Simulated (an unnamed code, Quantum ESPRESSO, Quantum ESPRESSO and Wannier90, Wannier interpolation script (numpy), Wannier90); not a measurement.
# SbAs: intrinsic spin Hall effect

How well does SbAs turn a charge current into a spin current?

Program: Quantum ESPRESSO and Wannier90. Level of theory: PBE, plane waves, spinors with spin–orbit coupling; Wannier interpolation. Results are calculated unless marked as measured.

This is a report of a sequence of runs, with most program output left out.

### Step 1. Starting point

It takes space group R3m (No. 160, trigonal). Conventional cell: a = 4.065 Å, b = 4.065 Å, c = 11.150 Å, α = 90.00°, β = 90.00°, γ = 120.00°. Nearest to Sb lie 6 As at 2.73 to 3.30 Å. Nearest to As lie 6 Sb at 2.73 to 3.30 Å. Farther neighbours are not listed.

The cell is taken from the Materials Project. The cell comes from a database of computed structures and need not be a phase that has been made.

### Step 2. Self-consistent run

Without spin–orbit coupling the spin Hall conductivity of a non-magnetic crystal vanishes, so the run uses two-component states. It also sets the energy scale for the windows of the Wannier step.

scf.in

```
&control
  calculation = 'scf', prefix = 'w', outdir = './tmp', pseudo_dir = './pseudo'
/
&system
  ibrav = 0, nat = 2, ntyp = 2
  ecutwfc = 57
  occupations = 'smearing', smearing = 'fd', degauss = 0.003675
  nbnd = 39
  noncolin = .true., lspinorb = .true.
/
&electrons
  conv_thr = 1e-09, mixing_beta = 0.4, mixing_mode = 'TF', electron_maxstep = 100
/
CELL_PARAMETERS angstrom
 2.03271412 1.17358805 3.71659430
 -2.03271412 1.17358805 3.71659430
 0.00000000 -2.34717609 3.71659430
ATOMIC_SPECIES
 Sb 1.0 Sb.upf
 As 1.0 As.upf
ATOMIC_POSITIONS crystal
 Sb 0.22909841 0.22909841 0.22909841
 As 0.77089959 0.77089959 0.77089959
K_POINTS automatic
 6 6 6 0 0 0
```

Run with:

```bash
$ OMP_NUM_THREADS=1 mpirun -n 2 pw.x -nk 2 -in scf.in > scf.out
```

It took 61 s on 2 MPI ranks of Arm Neoverse V2, shared host; 2 min of CPU time.

Read from the output:

```
Fermi energy : 10.21 eV
```

The run, held to time reversal, converged; its Fermi energy lies at 10.21 eV on this program's zero.

### Step 3. States along a path

A path that lies mostly off the mesh serves as the test of the interpolation.

bands.in

```
&control
  calculation = 'bands', prefix = 'w', outdir = './tmp', pseudo_dir = './pseudo', verbosity = 'low'
/
&system
  ibrav = 0, nat = 2, ntyp = 2
  ecutwfc = 57
  occupations = 'smearing', smearing = 'fd', degauss = 0.003675
  nbnd = 39
  noncolin = .true., lspinorb = .true.
/
&electrons
  conv_thr = 1e-09, mixing_beta = 0.4, mixing_mode = 'TF', electron_maxstep = 100, diago_full_acc = .true.
/
CELL_PARAMETERS angstrom
 2.03271412 1.17358805 3.71659430
 -2.03271412 1.17358805 3.71659430
 0.00000000 -2.34717609 3.71659430
ATOMIC_SPECIES
 Sb 1.0 Sb.upf
 As 1.0 As.upf
ATOMIC_POSITIONS crystal
 Sb 0.22909841 0.22909841 0.22909841
 As 0.77089959 0.77089959 0.77089959
K_POINTS crystal_b
6
 0.00000000 0.00000000 0.00000000 10
 -0.50000000 -0.50000000 -0.50000000 10
 -0.23314036 -0.76685964 -0.50000000 10
 0.23314036 -0.50000000 -0.23314036 10
 -0.00000000 -0.50000000 -0.00000000 10
 0.00000000 0.00000000 0.00000000 10
```

Run with:

```bash
$ OMP_NUM_THREADS=1 mpirun -n 2 pw.x -nk 2 -in bands.in > bands.out
```

Elapsed: 72 s, on 2 MPI ranks; 2.4 min of CPU time.

### Step 4. Non-self-consistent run

This interface needs every point of a uniform mesh, without symmetry, and many empty states for the outer window.

nscf.in

```
&control
  calculation = 'nscf', prefix = 'w', outdir = './tmp', pseudo_dir = './pseudo', verbosity = 'low'
/
&system
  ibrav = 0, nat = 2, ntyp = 2
  ecutwfc = 57
  occupations = 'smearing', smearing = 'fd', degauss = 0.003675
  nbnd = 46
  noncolin = .true., lspinorb = .true.
  nosym = .true., noinv = .true.
/
&electrons
  conv_thr = 1e-09, mixing_beta = 0.4, mixing_mode = 'TF', electron_maxstep = 100, diago_full_acc = .true.
/
CELL_PARAMETERS angstrom
 2.03271412 1.17358805 3.71659430
 -2.03271412 1.17358805 3.71659430
 0.00000000 -2.34717609 3.71659430
ATOMIC_SPECIES
 Sb 1.0 Sb.upf
 As 1.0 As.upf
ATOMIC_POSITIONS crystal
 Sb 0.22909841 0.22909841 0.22909841
 As 0.77089959 0.77089959 0.77089959
K_POINTS crystal
64
 0.0000000000 0.0000000000 0.0000000000 0.01562500
 0.0000000000 0.0000000000 0.2500000000 0.01562500
 0.0000000000 0.0000000000 0.5000000000 0.01562500
 ... (the rest of the uniform mesh)
```

Run with:

```bash
$ OMP_NUM_THREADS=1 mpirun -n 2 pw.x -nk 2 -in nscf.in > nscf.out
```

It took 1.9 min on 2 MPI ranks; 3.7 min of CPU time.

### Step 5. Overlaps, projections and spin matrices

Overlaps between neighbouring points give spreads and the position operator; the spin matrices serve the spin current.

pw2wan.in

```
&inputpp
  outdir = './tmp', prefix = 'w', seedname = 'w'
  write_mmn = .true., write_amn = .true., write_spn = .true., spn_formatted = .true.
/
```

Run with:

```bash
$ OMP_NUM_THREADS=1 mpirun -n 2 pw2wannier90.x -in pw2wan.in > pw2wannier90.out
```

It took 18 s on 2 MPI ranks.

### Step 6. Wannier90

The subspace is chosen for smoothness across the zone with the frozen states kept; with no localisation steps the functions are the projections of the trial orbitals on that subspace.

w.win

```
num_wann = 16
num_bands = 26
exclude_bands = 1-20
dis_win_max = 18.27
dis_froz_max = 11.31
dis_num_iter = 100
dis_conv_tol = 1e-7
dis_mix_ratio = 0.8
num_iter = 0
conv_tol = 1e-6
conv_window = 4
num_print_cycles = 50
guiding_centres = true
spinors = true
spn_formatted = true
write_u_matrices = true
begin projections
f=0.229098,0.229098,0.229098:s;p
f=0.770900,0.770900,0.770900:s;p
end projections
begin unit_cell_cart
ang
 2.03271412 1.17358805 3.71659430
 -2.03271412 1.17358805 3.71659430
 0.00000000 -2.34717609 3.71659430
end unit_cell_cart
begin atoms_frac
Sb 0.22909841 0.22909841 0.22909841
As 0.77089959 0.77089959 0.77089959
end atoms_frac
mp_grid = 4 4 4
begin kpoints
 0.0000000000 0.0000000000 0.0000000000
 0.0000000000 0.0000000000 0.2500000000
 0.0000000000 0.0000000000 0.5000000000
 ... (the rest of the uniform mesh)
end kpoints
```

Run with:

```bash
$ OMP_NUM_THREADS=1 mpirun -n 2 wannier90.x w > wannier90.out
```

This step gave:

* gauge-invariant spread: 22.28 Å²
* diagonal spread: 0.05841 Å²
* off-diagonal spread: 10.44 Å²
* total spread: 32.78 Å²

### Step 7. Check of the interpolation

Before any sum the model is held against the path.

w.win

```
(the same file with)
geninterp = true
```

Run with:

```bash
$ OMP_NUM_THREADS=1 postw90.x w > geninterp.out
```

Wannier model against the run's bands. Electronic bands along the path, in eV, zero at the Fermi level; # counts the bands kept:

| point | #5 | #6 | #7 | #8 | #9 | #10 | #11 | #12 |
| --- | --- | --- | --- | --- | --- | --- | --- | --- |
| Γ | -1.79 | -1.79 | -1.57 | -1.57 | 2.16 | 2.16 | 2.93 | 2.93 |
| halfway | -1.46 | -1.46 | -0.96 | -0.96 | 1.43 | 1.43 | 1.95 | 1.95 |
| T | -1.27 | -1.27 | -0.57 | -0.57 | 0.59 | 0.59 | 0.96 | 0.96 |
| halfway | -3.34 | -3.23 | -0.27 | -0.19 | 0.66 | 0.72 | 3.66 | 3.83 |
| H2 | -4.82 | -4.73 | -1.03 | -1.02 | 1.06 | 1.08 | 5.21 | 5.30 |
| halfway | -3.26 | -3.10 | -3.02 | -2.83 | 2.85 | 2.88 | 3.18 | 3.31 |
| H0 | -4.82 | -4.73 | -1.03 | -1.02 | 1.06 | 1.08 | 5.21 | 5.31 |
| halfway | -2.80 | -2.68 | -1.95 | -1.85 | 0.54 | 0.59 | 2.94 | 3.05 |
| L | -2.22 | -2.22 | -0.42 | -0.42 | -0.11 | -0.11 | 0.55 | 0.55 |
| halfway | -2.02 | -2.00 | -1.30 | -1.20 | 1.20 | 1.29 | 1.85 | 1.93 |
| Γ | -1.79 | -1.79 | -1.57 | -1.57 | 2.16 | 2.16 | 2.93 | 2.93 |

The same for DFT:

| point | #5 | #6 | #7 | #8 | #9 | #10 | #11 | #12 |
| --- | --- | --- | --- | --- | --- | --- | --- | --- |
| Γ | -1.79 | -1.79 | -1.57 | -1.57 | 1.87 | 1.87 | 2.78 | 2.78 |
| T | -1.27 | -1.27 | -0.57 | -0.57 | 0.59 | 0.59 | 0.96 | 0.96 |
| H2 | -4.82 | -4.74 | -1.02 | -1.01 | 1.06 | 1.08 | 4.72 | 4.83 |
| H0 | -4.82 | -4.74 | -1.02 | -1.01 | 1.06 | 1.08 | 4.72 | 4.83 |
| L | -2.22 | -2.22 | -0.42 | -0.42 | -0.11 | -0.11 | 0.55 | 0.55 |
| Γ | -1.79 | -1.79 | -1.57 | -1.57 | 1.87 | 1.87 | 2.78 | 2.78 |

This step gave:

| Quantity | Value |
| --- | --- |
| miss along the path near the Fermi energy, r.m.s. | 0.0278 eV |
| miss along the path near the Fermi energy, largest | 0.1382 eV |

### Step 8. Sums over the zone

The spin Berry curvature peaks sharply where spin–orbit coupling splits states near the Fermi energy, so the sum is repeated on finer meshes, and a temperature smooths the occupation step.

A script takes Wannier90's subspace and gauge as they are, with no iterations of its own, and reads the exact spin matrices. Pairs of states closer than 0.02 eV are damped in the spin and orbital sums (the key broadening serves the optics alone). Meshes are rounded to multiples of the Wannier mesh, and the results are averaged over the point group, which imposes its zeros and equalities. 

berry.in

```
seed = w
model = wannier90
reduce_mesh = true
fermi_energy = 10.21200
temperature = 100
threads = 2
electrons = 10
meshes = 28 28 28  64 64 64  92 92 92
outer_window = -3.51 18.27
frozen_window = -3.51 11.31
broadening = 0.2
plane = -0.5 -0.5 -0.0  1 0 0  0 1 0
plane_points = 61
node_window = 0.2
node_mesh = 14
```

Run with:

```bash
$ python berry.py berry.in
```

Run time: 39 s. Hardware: 2 threads; peak memory 0.13 GiB.

Counting electrons on the dense mesh moves the Fermi energy by +78 meV from the typed one; the mesh and smearing of the self-consistent run and the miss of the model all enter. All sums of the script use the moved value.

The model follows the run's bands within 1.1 eV of the Fermi energy to 28 meV r.m.s. and 138 meV at worst, inside the 50 and 400 meV that were set as limits.

On the meshes from coarse to fine the spin Hall component z:xy at 100 K reads 689, 658 and 656 (hbar/e) S/cm. The last step changes it by under 1 %, so at the Fermi energy the sum has settled for this model.

T = 100 K, mesh [92, 92, 92]; the frozen window ends at +1.1 eV, and values beyond are untested. Table of spin Hall conductivity by shift of the Fermi energy, zero at the neutral filling; values in (hbar/e) S/cm:

| shift of the Fermi energy (eV) | z:xy | x:yz | y:zx |
| --- | --- | --- | --- |
| -1.50 | 111 | 89.6 | -33.7 |
| -1.40 | 11.8 | 67.5 | -27.3 |
| -1.35 | 15.2 | 46.5 | -6.7 |
| -1.25 | 51.7 | 17 | 44.9 |
| -1.20 | 74.5 | 17 | 62.3 |
| -1.10 | 101 | 5.7 | 32.8 |
| -1.00 | 118 | 5.5 | 14.1 |
| -0.95 | 122 | 5.6 | -1.7 |
| -0.85 | 141 | 13.3 | -24 |
| -0.75 | 153 | 25.7 | -34.1 |
| -0.70 | 160 | 35.7 | -44.7 |
| -0.60 | 143 | 65.2 | -36 |
| -0.55 | 142 | 92.8 | -25.8 |
| -0.45 | 154 | 152 | 9.3 |
| -0.35 | 150 | 110 | 10.1 |
| -0.30 | 176 | 102 | 11.5 |
| -0.20 | 232 | 228 | 81.2 |
| -0.10 | 372 | 211 | 105 |
| -0.05 | 475 | 237 | 94.8 |
| 0.00 | 656 | 270 | 104 |
| 0.05 | 846 | 324 | 89.2 |
| 0.10 | 957 | 385 | 100 |
| 0.20 | 1080 | 486 | 180 |
| 0.30 | 921 | 415 | 50.2 |
| 0.35 | 792 | 370 | -32.4 |
| 0.45 | 641 | 324 | -137 |
| 0.55 | 517 | 303 | -228 |
| 0.60 | 505 | 297 | -272 |
| 0.70 | 525 | 309 | -264 |
| 0.75 | 595 | 325 | -251 |
| 0.85 | 648 | 344 | -188 |
| 0.95 | 503 | 342 | -91.4 |
| 1.00 | 455 | 343 | -38.7 |
| 1.10 | 348 | 352 | 87 |
| 1.20 | 185 | 367 | 150 |
| 1.25 | 74.5 | 360 | 144 |
| 1.35 | -124 | 338 | 140 |
| 1.40 | -222 | 323 | 128 |
| 1.50 | -318 | 293 | 114 |

The orbital current is built from atom-centred L of all projected shells; its size, and at times its sign, hang on that choice and on the model.

T = 100 K, mesh [92, 92, 92]; the frozen window ends at +1.1 eV, and values beyond are untested. The orbital Hall conductivity by shift of the Fermi energy, zero at the neutral filling; values in (hbar/e) S/cm:

| shift of the Fermi energy (eV) | z:xy | x:yz | y:zx |
| --- | --- | --- | --- |
| -1.50 | -977 | 59.4 | -1143 |
| -1.40 | -1137 | 45.2 | -1108 |
| -1.35 | -1133 | 34.2 | -1050 |
| -1.25 | -1086 | 3.9 | -925 |
| -1.20 | -1054 | -26.4 | -886 |
| -1.10 | -1010 | -72.6 | -800 |
| -1.00 | -969 | -119 | -707 |
| -0.95 | -950 | -143 | -663 |
| -0.85 | -909 | -191 | -571 |
| -0.75 | -862 | -240 | -481 |
| -0.70 | -838 | -266 | -436 |
| -0.60 | -774 | -318 | -343 |
| -0.55 | -743 | -345 | -299 |
| -0.45 | -682 | -395 | -211 |
| -0.35 | -628 | -448 | -120 |
| -0.30 | -590 | -490 | -91.2 |
| -0.20 | -488 | -594 | -58.7 |
| -0.10 | -368 | -645 | 12.3 |
| -0.05 | -325 | -648 | 48.7 |
| 0.00 | -292 | -640 | 84.1 |
| 0.05 | -257 | -604 | 134 |
| 0.10 | -227 | -559 | 184 |
| 0.20 | -196 | -276 | 272 |
| 0.30 | -137 | -154 | 377 |
| 0.35 | -96.6 | -89.8 | 443 |
| 0.45 | 9.2 | 39.7 | 599 |
| 0.55 | 168 | 176 | 795 |
| 0.60 | 232 | 249 | 898 |
| 0.70 | 390 | 412 | 1138 |
| 0.75 | 512 | 503 | 1280 |
| 0.85 | 830 | 687 | 1592 |
| 0.95 | 909 | 882 | 1810 |
| 1.00 | 910 | 984 | 1893 |
| 1.10 | 916 | 1167 | 2032 |
| 1.20 | 937 | 1350 | 2118 |
| 1.25 | 941 | 1437 | 2121 |
| 1.35 | 928 | 1587 | 2057 |
| 1.40 | 920 | 1650 | 2002 |
| 1.50 | 890 | 1750 | 1925 |

Sign(Ω) log10(1 + |Ω|/Å²), Ω along y of the filled states over k along [1.0, 0.0, 0.0] and k along [0.0, 1.0, 0.0].

Ten even steps from '0' (-1.26) to '9' (1.26), each cell a mean:
```
444444444444338797655555555554
444444444444279997655555555544
444444444443135897665555555444
444444444542126787665555544444
444444445432357777665555444444
444444554324677666655544444444
444445443346777666655444444444
444444323577776665554444444444
343321246777766655444333333333
152113567777666554443332211011
698456777766665544333332211002
799887766666554433332222345103
889887766655544333222234688748
666666666555443332222357876656
555555555544433322224676555555
555555555443333222356655455555
555555554443333223576544555555
555555444433222246765455555555
555554444433212378754555555555
555444444433201468655555555555
554444444443200027555555555555
544444444443202166555555555555
```
Columns: k along [1.0, 0.0, 0.0] from -0.5 to 0.5; rows upwards: k along [0.0, 1.0, 0.0] from -0.5 to 0.5.

Touching points found near the Fermi energy:

| k1 | k2 | k3 | lower band of the model | E - EF (eV) | Chern number (0: line or unresolved) |
| --- | --- | --- | --- | --- | --- |
| 0.3612 | 0.2247 | 0.2247 | 9 | 0.081 | 0 |
| 0.2247 | 0.2247 | 0.3612 | 9 | 0.081 | 0 |
| 0.2247 | 0.3612 | 0.2247 | 9 | 0.081 | 0 |
| -0.2089 | -0.3219 | -0.2089 | 9 | -0.189 | 0 |
| -0.2089 | -0.2089 | -0.3219 | 9 | -0.189 | 0 |
| -0.3219 | -0.2089 | -0.2089 | 9 | -0.189 | 0 |
| 0.0943 | 0.0943 | 0.417 | 11 | -0.028 | 0 |
| 0.0943 | 0.417 | 0.0943 | 11 | -0.028 | 0 |
| 0.417 | 0.0943 | 0.0943 | 11 | -0.028 | 0 |
| -0.1162 | -0.1162 | -0.3992 | 11 | 0.056 | 0 |
| -0.1162 | -0.3992 | -0.1162 | 11 | 0.056 | 0 |
| -0.3992 | -0.1162 | -0.1162 | 11 | 0.056 | 0 |
| -0.0871 | -0.0416 | -0.4873 | 11 | -0.015 | 0 |
| -0.0416 | -0.0871 | -0.4873 | 11 | -0.015 | 0 |
| -0.0871 | -0.4873 | -0.0416 | 11 | -0.015 | 0 |
| -0.4873 | -0.0871 | -0.0416 | 11 | -0.015 | 0 |
| -0.4873 | -0.0416 | -0.0871 | 11 | -0.015 | 0 |
| -0.0416 | -0.4873 | -0.0871 | 11 | -0.015 | 0 |
| 0.0871 | 0.0416 | 0.4873 | 11 | -0.015 | 0 |
| 0.4873 | 0.0871 | 0.0416 | 11 | -0.015 | 0 |
| 0.0871 | 0.4873 | 0.0416 | 11 | -0.015 | 0 |
| 0.0416 | 0.0871 | 0.4873 | 11 | -0.015 | 0 |
| 0.0416 | 0.4873 | 0.0871 | 11 | -0.015 | 0 |
| 0.4873 | 0.0416 | 0.0871 | 11 | -0.015 | 0 |

Lorentzian half width 0.2 eV; sound only where both levels lie in the frozen window. The interband conductivity by photon energy:

| photon energy (eV) | Re xx = Re yy (S/cm) | Re zz (S/cm) |
| --- | --- | --- |
| 0.000 | 2166 | 1371 |
| 0.200 | 2513 | 1505 |
| 0.400 | 3695 | 1811 |
| 0.600 | 5460 | 2285 |
| 0.800 | 6750 | 2767 |
| 1.000 | 7417 | 3187 |
| 1.200 | 8099 | 3775 |
| 1.400 | 8714 | 4573 |
| 1.600 | 9149 | 5531 |
| 1.800 | 9366 | 6633 |
| 2.000 | 9306 | 8022 |
| 2.200 | 9258 | 9994 |
| 2.400 | 9151 | 12072 |
| 2.600 | 8379 | 11812 |
| 2.800 | 7302 | 9986 |
| 3.000 | 6469 | 8476 |
| 3.200 | 5843 | 7393 |
| 3.400 | 5260 | 6525 |
| 3.600 | 4722 | 5746 |
| 3.800 | 4229 | 5010 |
| 4.000 | 3808 | 4365 |
| 4.200 | 3479 | 3801 |
| 4.400 | 3221 | 3327 |
| 4.600 | 2974 | 2940 |
| 4.800 | 2743 | 2637 |
| 5.000 | 2550 | 2379 |
| 5.200 | 2364 | 2139 |
| 5.400 | 2223 | 1930 |
| 5.600 | 2096 | 1757 |
| 5.800 | 1974 | 1609 |
| 6.000 | 1866 | 1481 |

### Step 9. Spin Hall conductivity by postw90

postw90 gives one component by its own formula, as a check of size and sign.

w.win

```
(the same file with)
berry = true
berry_task = shc
shc_method = qiao
berry_kmesh = 28 28 28
shc_alpha = 2
shc_beta = 3
shc_gamma = 1
kubo_adpt_smr = false
kubo_smr_fixed_en_width = 0.02
fermi_energy_min = 9.2120
fermi_energy_max = 11.2120
fermi_energy_step = 0.1
```

Run with:

```bash
$ OMP_NUM_THREADS=1 mpirun -n 2 postw90.x w > shc.out
```

T = 0 K, mesh [28, 28, 28]; the frozen window ends at +1.1 eV, and values beyond are untested. Spin Hall conductivity, x:yz against shift of the Fermi energy, zero at the Fermi energy typed for the model:

| shift of the Fermi energy (eV) | spin Hall conductivity, x:yz ((hbar/e) S/cm) |
| --- | --- |
| -1.000 | 73.2 |
| -0.900 | 90.8 |
| -0.800 | 126 |
| -0.700 | 132 |
| -0.600 | 122 |
| -0.500 | 195 |
| -0.400 | 228 |
| -0.300 | 161 |
| -0.200 | 152 |
| -0.100 | 238 |
| 0.000 | 329 |
| 0.100 | 396 |
| 0.200 | 386 |
| 0.300 | 480 |
| 0.400 | 439 |
| 0.500 | 374 |
| 0.600 | 338 |
| 0.700 | 267 |
| 0.800 | 390 |
| 0.900 | 338 |
| 1.000 | 350 |

The scan is centred on the Fermi energy typed for the model. At zero temperature and on this coarse mesh it is a rough check: at zero shift it gives 329, and the dense sum at 100 K gave 270 for this component, at a Fermi energy moved by +78 meV.

### Step 10. A check by hand

The volume an atom is 26.60 Å³, and its cube root, d = 2.99 Å, serves as a length scale. One conductance quantum over that length gives (e²/h)/d = 3.874×10⁻⁵ S / 2.99×10⁻⁸ cm = 1296 S/cm. The computed 656 (ħ/e) × S/cm is 0.51 of that. For a sample with a resistivity of 50 μΩ cm (σ = 2×10⁴ S/cm, a value assumed for the example) the spin Hall angle, θ = (2e/ħ) σ_s/σ, would be 2 × 656/20000 = 6.6 %; authors who leave out the factor 2 quote half of that.

### Step 11. Summary of results

```json
{
  "spin Hall conductivity z:xy (spin:current,field) at 100 K": "656 (hbar/e) S/cm",
  "orbital Hall conductivity z:xy at 100 K, atom-centred L of all projected shells": "-292 (hbar/e) S/cm",
  "Wannier functions": "16, miss along the path 28 meV r.m.s. near the Fermi energy"
}
```

What this shows: The spin Hall conductivity z:xy is 656 (hbar/e) S/cm, a sizeable value. Within ±0.9 eV this spin Hall component is largest in size, about 1080, with the Fermi energy shifted by 0.20 eV; away from zero shift the mesh wasn't checked. The curvature on the map reaches about 38 Å². Only the intrinsic part is computed; wherever there are carriers, scattering adds side-jump and skew parts of either sign. The cell comes from a database of computed structures and need not be a phase that has been made.

[Logs and program files are shortened in this print: banners, set-up blocks, solver, clock and traceback lines can be left out without a mark of their own.]

[Logs are printed without paths, hosts, clocks, repeated set-up lines and the standing remarks that a program may print on its own settings, such as how far it seeks lower states.]

[Hosts, paths, dates, database ids (printed as entryN), source tags and the programs' standing remarks are cut or masked in the printed files.]

[Where a cell is said to come from a database of computed structures, the database is the Materials Project.]

[Lattice constants of own cells that a recipe calls measured were typed without a cited source.]

[This study's Quantum ESPRESSO runs used version 7.5.]
